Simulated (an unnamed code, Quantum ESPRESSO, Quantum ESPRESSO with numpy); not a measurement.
# CaS (Oldhamite): band edges in two programs, part 2 of 4

How far can the band-edge numbers of CaS (Oldhamite) be trusted? Compute them twice, with different programs.

Quantum ESPRESSO 7.5 and the unnamed code; DFT PBE, scalar-relativistic, plane waves, GBRV ultrasoft pseudopotentials (the session's first sound run).

So far, gap on the ground-state mesh (eV): step 2 (ground state, Quantum ESPRESSO) 2.35.

The database entry behind the starting cell differs from later determinations by our own check (0.1 to 0.3 % short, probably kX units), so it need not match the best structure at ambient conditions.

### 3. Bands over the whole zone, Quantum ESPRESSO

Transport needs the bands over the whole zone. They are solved at fixed density on 20×20×20 points, with empty bands.

File nscf.in:

```
&CONTROL
  verbosity = 'high'
  calculation = 'nscf'
  prefix      = 'x'
  outdir      = './tmp'
  pseudo_dir  = './pseudo'
/
&SYSTEM
  nbnd = 16
  ibrav       = 0
  nat         = 2
  ntyp        = 2
  ecutwfc     = 40.0
  ecutrho     = 240.0
  occupations = 'fixed'
/
&ELECTRONS
  diago_full_acc = .true.
  diago_thr_init = 1.0d-9
  conv_thr         = 1.0d-12
  mixing_beta      = 0.7
  electron_maxstep = 100
/
ATOMIC_SPECIES
 Ca     40.0780  Ca.upf
 S      32.0600  S.upf
CELL_PARAMETERS angstrom
     0.000000000    2.843000000    2.843000000
     2.843000000    0.000000000    2.843000000
     2.843000000    2.843000000    0.000000000
ATOMIC_POSITIONS crystal
 Ca     0.000000000   0.000000000   0.000000000
 S      0.500000000   0.500000000   0.500000000
K_POINTS automatic
 20 20 20 0 0 0
```

The run is started by

```bash
OMP_NUM_THREADS=1 mpirun -n 4 pw.x -nk 4 -in nscf.in > nscf.out
```

The log of the run:

```text
[banner, memory and clock lines left out]
Program PWSCF v.7.5

     Atomic positions and unit cell read from directory:
     ./tmp/x.save/

     Message from routine setup:
     using ibrav=0 with symmetry is DISCOURAGED, use correct ibrav instead

     G-vector sticks info

     bravais-lattice index     =            0
     lattice parameter (alat)  =       7.5979  a.u.
     unit-cell volume          =     310.1396 (a.u.)^3
     number of atoms/cell      =            2
     number of atomic types    =            2
     number of electrons       =        16.00
     number of Kohn-Sham states=           16
     kinetic-energy cutoff     =      40.0000  Ry
     charge density cutoff     =     240.0000  Ry
     Exchange-correlation=  SLA  PW   PBX  PBC
                           (   1   4   3   4   0   0   0)

     celldm(1)=   7.597850  celldm(2)=   0.000000  celldm(3)=   0.000000
     celldm(4)=   0.000000  celldm(5)=   0.000000  celldm(6)=   0.000000

     crystal axes: (cart. coord. in units of alat)
               a(1) = (   0.000000   0.707107   0.707107 )
               a(2) = (   0.707107   0.000000   0.707107 )
               a(3) = (   0.707107   0.707107   0.000000 )

     reciprocal axes: (cart. coord. in units 2 pi/alat)
               b(1) = ( -0.707107  0.707107  0.707107 )
               b(2) = (  0.707107 -0.707107  0.707107 )
               b(3) = (  0.707107  0.707107 -0.707107 )

     PseudoPot. # 1 for Ca read from file:
     ./pseudo/Ca.upf
     Pseudo is Ultrasoft + core correction, Zval = 10.0
     Using radial grid of  845 points,  6 beta functions with:
                l(1) =   0
                l(2) =   0
                l(3) =   1
                l(4) =   1
                l(5) =   2
                l(6) =   2
     Q(r) pseudized with  8 coefficients,  rinner =    1.500   1.500   1.500
                                                       1.500   1.500

     PseudoPot. # 2 for S  read from file:
     ./pseudo/S.upf
     Pseudo is Ultrasoft + core correction, Zval =  6.0
     Using radial grid of  907 points,  6 beta functions with:
                l(1) =   0
                l(2) =   0
                l(3) =   1
                l(4) =   1
                l(5) =   2
                l(6) =   2
     Q(r) pseudized with  8 coefficients,  rinner =    1.300   1.300   1.300
                                                       1.300   1.300

     atomic species   valence    mass     pseudopotential
     Ca               10.00    40.07800     Ca( 1.00)
     S                 6.00    32.06000     S ( 1.00)

     48 Sym. Ops., with inversion, found

   Cartesian axes

     site n.     atom                  positions (alat units)
         1        Ca     tau(   1) = (   0.0000000   0.0000000   0.0000000  )
         2        S      tau(   2) = (   0.7071068   0.7071068   0.7071068  )

   Crystallographic axes

     site n.     atom                  positions (cryst. coord.)
         1        Ca     tau(   1) = (  0.0000000  0.0000000  0.0000000  )
         2        S      tau(   2) = (  0.5000000  0.5000000  0.5000000  )

     number of k points=   256
                       cart. coord. in units 2pi/alat
        k(    1) = (   0.0000000   0.0000000   0.0000000), wk =   0.0002500
        k(    2) = (   0.0353553   0.0353553  -0.0353553), wk =   0.0020000
        k(    3) = (   0.0707107   0.0707107  -0.0707107), wk =   0.0020000
        k(    4) = (   0.1060660   0.1060660  -0.1060660), wk =   0.0020000
        k(    5) = (   0.1414214   0.1414214  -0.1414214), wk =   0.0020000
        k(    6) = (   0.1767767   0.1767767  -0.1767767), wk =   0.0020000
        [...]

                       cryst. coord.
        k(    1) = (   0.0000000   0.0000000   0.0000000), wk =   0.0002500
        k(    2) = (  -0.0000000  -0.0000000   0.0500000), wk =   0.0020000
        k(    3) = (  -0.0000000  -0.0000000   0.1000000), wk =   0.0020000
        k(    4) = (   0.0000000   0.0000000   0.1500000), wk =   0.0020000
        k(    5) = (  -0.0000000  -0.0000000   0.2000000), wk =   0.0020000
        k(    6) = (   0.0000000   0.0000000   0.2500000), wk =   0.0020000
        [...]

     Dense  grid:    19579 G-vectors     FFT dimensions: (  40,  40,  40)

     Smooth grid:    10657 G-vectors     FFT dimensions: (  32,  32,  32)

     Check: negative core charge=   -0.000001

     The potential is recalculated from file :
     ./tmp/x.save/charge-density

     Starting wfcs are   14 randomized atomic wfcs +    2 random wfcs

     Band Structure Calculation
     Davidson diagonalization with overlap

     Computing kpt #:     1  of    64 on this pool

     Computing kpt #:     2  of    64 on this pool

     Computing kpt #:     3  of    64 on this pool

     Computing kpt #:     4  of    64 on this pool

     Computing kpt #:     5  of    64 on this pool

     Computing kpt #:     6  of    64 on this pool

     Computing kpt #:     7  of    64 on this pool

     Computing kpt #:     8  of    64 on this pool

     Computing kpt #:     9  of    64 on this pool

     Computing kpt #:    10  of    64 on this pool

     Computing kpt #:    11  of    64 on this pool

     Computing kpt #:    12  of    64 on this pool

     Computing kpt #:    13  of    64 on this pool
     c_bands:  1 eigenvalues not converged

     Computing kpt #:    14  of    64 on this pool

     Computing kpt #:    15  of    64 on this pool

     Computing kpt #:    16  of    64 on this pool

[...]
Computing kpt #:    57  of    64 on this pool

     Computing kpt #:    58  of    64 on this pool

     Computing kpt #:    59  of    64 on this pool

     Computing kpt #:    60  of    64 on this pool

     Computing kpt #:    61  of    64 on this pool

     Computing kpt #:    62  of    64 on this pool

     Computing kpt #:    63  of    64 on this pool

     Computing kpt #:    64  of    64 on this pool

     ethr =  1.00E-09,  avg # of iterations = 35.1

     End of band structure calculation

          k = 0.0000 0.0000 0.0000 (  1363 PWs)   bands (ev):

   -33.1253 -14.1007 -14.1007 -14.1007  -5.2568   6.0777   6.0777   6.0777
    10.2439  10.2439  10.2439  10.2610  10.8372  10.8372  16.9422  19.1280

          k = 0.0354 0.0354-0.0354 (  1345 PWs)   bands (ev):

   -33.1250 -14.1049 -14.1010 -14.1010  -5.2389   5.9531   6.0376   6.0376
    10.2433  10.2832  10.2832  10.4017  10.9048  10.9048  16.9898  19.0590

          k = 0.0707 0.0707-0.0707 (  1327 PWs)   bands (ev):

   -33.1242 -14.1174 -14.1019 -14.1019  -5.1865   5.6269   5.9269   5.9269
    10.2401  10.3943  10.3943  10.7814  11.1029  11.1029  17.0716  18.9011

          k = 0.1061 0.1061-0.1061 (  1327 PWs)   bands (ev):

   -33.1229 -14.1366 -14.1034 -14.1034  -5.1035   5.1896   5.7685   5.7685
    10.2495  10.5651  10.5651  11.2995  11.4149  11.4149  17.0189  18.5693

     [... levels at further points cut ...]
          k =-0.7071 0.3536 0.0000 (  1316 PWs)   bands (ev):

   -33.1100 -14.1873 -14.1873 -14.1601  -4.5122   4.2908   4.2908   4.5243
    10.9090  10.9090  12.0870  12.5206  12.8893  15.4296  16.1817  16.3308

     highest occupied, lowest unoccupied level (ev):     6.0777    8.4324

     XML data file, pseudopotentials, collected wavefunctions
```

This step gave:

```yaml
gap_on_the_band_mesh: 2.355 eV
```

### 4. Effective masses, Quantum ESPRESSO

The curvature is taken from levels at small steps around each extremum, in 13 directions and at two step lengths.

bands.in, as its differences from nscf.in of step 3:

```diff
@@ -2,3 +2,3 @@
   verbosity = 'high'
-  calculation = 'nscf'
+  calculation = 'bands'
   prefix      = 'x'
@@ -33,3 +33,12 @@
  S      0.500000000   0.500000000   0.500000000
-K_POINTS automatic
- 20 20 20 0 0 0
+K_POINTS crystal
+ 106
+   0.000000000 -0.500000000 -0.500000000 1
+   0.000000000 -0.481900900 -0.481900900 1
+   0.018099100 -0.500000000 -0.481900900 1
+   0.018099100 -0.481900900 -0.500000000 1
+   0.012797996 -0.487202004 -0.474404007 1
+  -0.012797996 -0.487202004 -0.500000000 1
+   0.012797996 -0.474404007 -0.487202004 1
+  -0.012797996 -0.500000000 -0.487202004 1
+      [... 98 more points cut here ...]
```

The run is started by

```bash
OMP_NUM_THREADS=1 mpirun -n 4 pw.x -nk 4 -in bands.in > bands.out
```

The log of the run:

```text
[banner, memory and clock lines left out]
Program PWSCF v.7.5

     Atomic positions and unit cell read from directory:
     ./tmp/x.save/

     Message from routine setup:
     using ibrav=0 with symmetry is DISCOURAGED, use correct ibrav instead

     G-vector sticks info

     bravais-lattice index     =            0
     lattice parameter (alat)  =       7.5979  a.u.
     unit-cell volume          =     310.1396 (a.u.)^3
     number of atoms/cell      =            2
     number of atomic types    =            2
     number of electrons       =        16.00
     number of Kohn-Sham states=           16
     kinetic-energy cutoff     =      40.0000  Ry
     charge density cutoff     =     240.0000  Ry
     Exchange-correlation=  SLA  PW   PBX  PBC
                           (   1   4   3   4   0   0   0)

     celldm(1)=   7.597850  celldm(2)=   0.000000  celldm(3)=   0.000000
     celldm(4)=   0.000000  celldm(5)=   0.000000  celldm(6)=   0.000000

     crystal axes: (cart. coord. in units of alat)
               a(1) = (   0.000000   0.707107   0.707107 )
               a(2) = (   0.707107   0.000000   0.707107 )
               a(3) = (   0.707107   0.707107   0.000000 )

     reciprocal axes: (cart. coord. in units 2 pi/alat)
               b(1) = ( -0.707107  0.707107  0.707107 )
               b(2) = (  0.707107 -0.707107  0.707107 )
               b(3) = (  0.707107  0.707107 -0.707107 )

     PseudoPot. # 1 for Ca read from file:
     ./pseudo/Ca.upf
     Pseudo is Ultrasoft + core correction, Zval = 10.0
     Using radial grid of  845 points,  6 beta functions with:
                l(1) =   0
                l(2) =   0
                l(3) =   1
                l(4) =   1
                l(5) =   2
                l(6) =   2
     Q(r) pseudized with  8 coefficients,  rinner =    1.500   1.500   1.500
                                                       1.500   1.500

     PseudoPot. # 2 for S  read from file:
     ./pseudo/S.upf
     Pseudo is Ultrasoft + core correction, Zval =  6.0
     Using radial grid of  907 points,  6 beta functions with:
                l(1) =   0
                l(2) =   0
                l(3) =   1
                l(4) =   1
                l(5) =   2
                l(6) =   2
     Q(r) pseudized with  8 coefficients,  rinner =    1.300   1.300   1.300
                                                       1.300   1.300

     atomic species   valence    mass     pseudopotential
     Ca               10.00    40.07800     Ca( 1.00)
     S                 6.00    32.06000     S ( 1.00)

     48 Sym. Ops., with inversion, found

   Cartesian axes

     site n.     atom                  positions (alat units)
         1        Ca     tau(   1) = (   0.0000000   0.0000000   0.0000000  )
         2        S      tau(   2) = (   0.7071068   0.7071068   0.7071068  )

   Crystallographic axes

     site n.     atom                  positions (cryst. coord.)
         1        Ca     tau(   1) = (  0.0000000  0.0000000  0.0000000  )
         2        S      tau(   2) = (  0.5000000  0.5000000  0.5000000  )

     number of k points=   106
                       cart. coord. in units 2pi/alat
        k(    1) = (  -0.7071068   0.0000000   0.0000000), wk =   0.0188679
        k(    2) = (  -0.6815108   0.0000000  -0.0000000), wk =   0.0188679
        k(    3) = (  -0.7071068   0.0255960  -0.0000000), wk =   0.0188679
        k(    4) = (  -0.7071068   0.0000000   0.0255960), wk =   0.0188679
        k(    5) = (  -0.6890077   0.0180991  -0.0000000), wk =   0.0188679
        k(    6) = (  -0.6890077  -0.0180991   0.0000000), wk =   0.0188679
        [...]

                       cryst. coord.
        k(    1) = (   0.0000000  -0.5000000  -0.5000000), wk =   0.0188679
        k(    2) = (   0.0000000  -0.4819009  -0.4819009), wk =   0.0188679
        k(    3) = (   0.0180991  -0.5000000  -0.4819009), wk =   0.0188679
        k(    4) = (   0.0180991  -0.4819009  -0.5000000), wk =   0.0188679
        k(    5) = (   0.0127980  -0.4872020  -0.4744040), wk =   0.0188679
        k(    6) = (  -0.0127980  -0.4872020  -0.5000000), wk =   0.0188679
        [...]

     Dense  grid:    19579 G-vectors     FFT dimensions: (  40,  40,  40)

     Smooth grid:    10657 G-vectors     FFT dimensions: (  32,  32,  32)

     Check: negative core charge=   -0.000001

     The potential is recalculated from file :
     ./tmp/x.save/charge-density

     Starting wfcs are   14 randomized atomic wfcs +    2 random wfcs

     Band Structure Calculation
     Davidson diagonalization with overlap

     Computing kpt #:     1  of    27 on this pool

     Computing kpt #:     2  of    27 on this pool

     Computing kpt #:     3  of    27 on this pool

     Computing kpt #:     4  of    27 on this pool

     Computing kpt #:     5  of    27 on this pool

     Computing kpt #:     6  of    27 on this pool

     Computing kpt #:     7  of    27 on this pool

     Computing kpt #:     8  of    27 on this pool

     Computing kpt #:     9  of    27 on this pool

     Computing kpt #:    10  of    27 on this pool

     Computing kpt #:    11  of    27 on this pool

     Computing kpt #:    12  of    27 on this pool

     Computing kpt #:    13  of    27 on this pool

     Computing kpt #:    14  of    27 on this pool

     Computing kpt #:    15  of    27 on this pool

     Computing kpt #:    16  of    27 on this pool

[...]
Computing kpt #:    20  of    27 on this pool

     Computing kpt #:    21  of    27 on this pool

     Computing kpt #:    22  of    27 on this pool

     Computing kpt #:    23  of    27 on this pool

     Computing kpt #:    24  of    27 on this pool

     Computing kpt #:    25  of    27 on this pool

     Computing kpt #:    26  of    27 on this pool

     Computing kpt #:    27  of    27 on this pool

     ethr =  1.00E-09,  avg # of iterations = 39.5

     End of band structure calculation

          k =-0.7071 0.0000 0.0000 (  1298 PWs)   bands (ev):

   -33.1101 -14.2248 -14.1499 -14.1499  -4.6289   3.7935   5.2688   5.2688
     8.4324  11.6848  12.1226  12.8730  12.8807  12.8807  16.4687  17.9172

          k =-0.6815 0.0000-0.0000 (  1318 PWs)   bands (ev):

   -33.1101 -14.2245 -14.1498 -14.1498  -4.6295   3.7917   5.2701   5.2701
     8.4367  11.6817  12.1269  12.8793  12.8793  12.8804  16.4656  17.9160

          k =-0.7071 0.0256-0.0000 (  1316 PWs)   bands (ev):

   -33.1101 -14.2245 -14.1502 -14.1501  -4.6275   3.7961   5.2577   5.2582
     8.4520  11.6959  12.1402  12.8706  12.8720  12.8808  16.4562  17.8974

          k =-0.7071 0.0000 0.0256 (  1316 PWs)   bands (ev):

   -33.1101 -14.2245 -14.1502 -14.1501  -4.6275   3.7961   5.2577   5.2582
     8.4520  11.6959  12.1402  12.8706  12.8720  12.8808  16.4562  17.8974

     [... levels at further points cut ...]
          k = 0.0111-0.0111-0.0111 (  1363 PWs)   bands (ev):

   -33.1252 -14.1011 -14.1007 -14.1007  -5.2550   6.0650   6.0737   6.0737
    10.2448  10.2478  10.2478  10.2742  10.8439  10.8439  16.9473  19.1205

     XML data file, pseudopotentials, collected wavefunctions
```

Numbers from this step:

| Property | Result |
| --- | --- |
| gap | 2.355 eV |
| least direct gap at the extrema | 3.164 eV |

Principal masses from central differences at 0.008 and 0.03 1/Å; none where several bands meet, where no mass tensor could be fitted or where the gap at the point is too small for a parabola; 0.04 and 0.08 1/Å away from Γ, extrapolated to zero step, since the plane-wave count jumps with k. Band extrema:

| band | point | k1 | k2 | k3 | valleys in the zone | degeneracy | E - E_VBM (eV) | direct gap there (eV) | m1 (m_e) | m2 (m_e) | m3 (m_e) | DOS mass of one valley (m_e) | conductivity mass (m_e) | non-parabolicity (1/eV) |
| --- | --- | --- | --- | --- | --- | --- | --- | --- | --- | --- | --- | --- | --- | --- |
| conduction | X | 0 | -0.5 | -0.5 | 3 | 1 | 2.355 | 3.164 | 0.311 | 0.311 | 1.42 | 0.516 | 0.42 | - |
| valence | Γ | 0 | 0 | 0 | 1 | 3 | 0 | 4.166 | - | - | - | - | - | - |

Cartesian directions of the cell. Directional masses, by row:

| band | point | branch from the edge | offset from the edge (eV) | m along 100 (m_e) | m along 010 (m_e) | m along 001 (m_e) | m along 110 (m_e) | m along 101 (m_e) | m along 011 (m_e) | m along 111 (m_e) |
| --- | --- | --- | --- | --- | --- | --- | --- | --- | --- | --- |
| conduction | X | 1 | 0 | 1.42 | 0.311 | 0.311 | 0.51 | 0.51 | 0.311 | 0.42 |
| valence | Γ | 1 | 0 | 1.21 | 1.21 | 1.21 | 1.21 | 1.21 | 1.21 | 0.853 |
| valence | Γ | 2 | 0 | 1.21 | 1.21 | 1.21 | 0.744 | 0.744 | 0.744 | 0.853 |
| valence | Γ | 3 | 0 | 0.227 | 0.227 | 0.227 | 0.258 | 0.258 | 0.258 | 0.269 |

The refined gap is 2.355 eV, within a few meV of the value on the ground-state mesh. The valence top is threefold here, which spin–orbit coupling would split.

### 5. Transport from the interpolated bands, Quantum ESPRESSO

Boltzmann transport with one relaxation time: doping only moves the chemical potential, and τ drops out of the Seebeck and Hall coefficients.

This step: DFT PBE, scalar-relativistic, plane waves, GBRV ultrasoft pseudopotentials (Quantum ESPRESSO with numpy post-processing).

This step gave:

| Item | Value |
| --- | --- |
| hole density-of-states mass at 300 K | 1.69 m_e, all valleys |
| electron density-of-states mass at 300 K | 1.08 m_e, all valleys; rough where light |
| gap used | 2.355 eV |

Mean of the diagonal. The Seebeck coefficient by n-type doping:

| n-type doping (cm^-3) | 300 K (μV/K) | 600 K (μV/K) | 900 K (μV/K) |
| --- | --- | --- | --- |
| 1.0e17 | -702 | -793 | -846 |
| 1.0e18 | -504 | -595 | -648 |
| 3.0e18 | -410 | -500 | -553 |
| 1.0e19 | -308 | -397 | -450 |
| 3.0e19 | -219 | -304 | -356 |
| 1.0e20 | -132 | -207 | -256 |
| 3.0e20 | -71.4 | -128 | -171 |
| 1.0e21 | -33 | -65.1 | -94.5 |

Mean of the diagonal. Seebeck coefficient against p-type doping:

| p-type doping (cm^-3) | 300 K (μV/K) | 600 K (μV/K) | 900 K (μV/K) |
| --- | --- | --- | --- |
| 1.0e17 | 763 | 855 | 911 |
| 1.0e18 | 564 | 657 | 713 |
| 3.0e18 | 470 | 562 | 618 |
| 1.0e19 | 367 | 459 | 515 |
| 3.0e19 | 276 | 365 | 421 |
| 1.0e20 | 181 | 265 | 319 |
| 3.0e20 | 107 | 179 | 230 |
| 1.0e21 | 53.4 | 102 | 144 |

Settings: bands on 20×20×20 points, 1607 star functions (5 a point), sums on 120×120×120; no shift of the gap.

[end of part 2 of 4]

[Launcher and loader lines and one remark on files are left out of these logs.]

[Logs are printed without paths, hosts, clocks, repeated set-up lines and the standing remarks that a program may print on its own settings, such as how far it seeks lower states.]

[Hosts, paths, dates, database ids (printed as entryN), source tags and the programs' standing remarks are cut or masked in the printed files.]
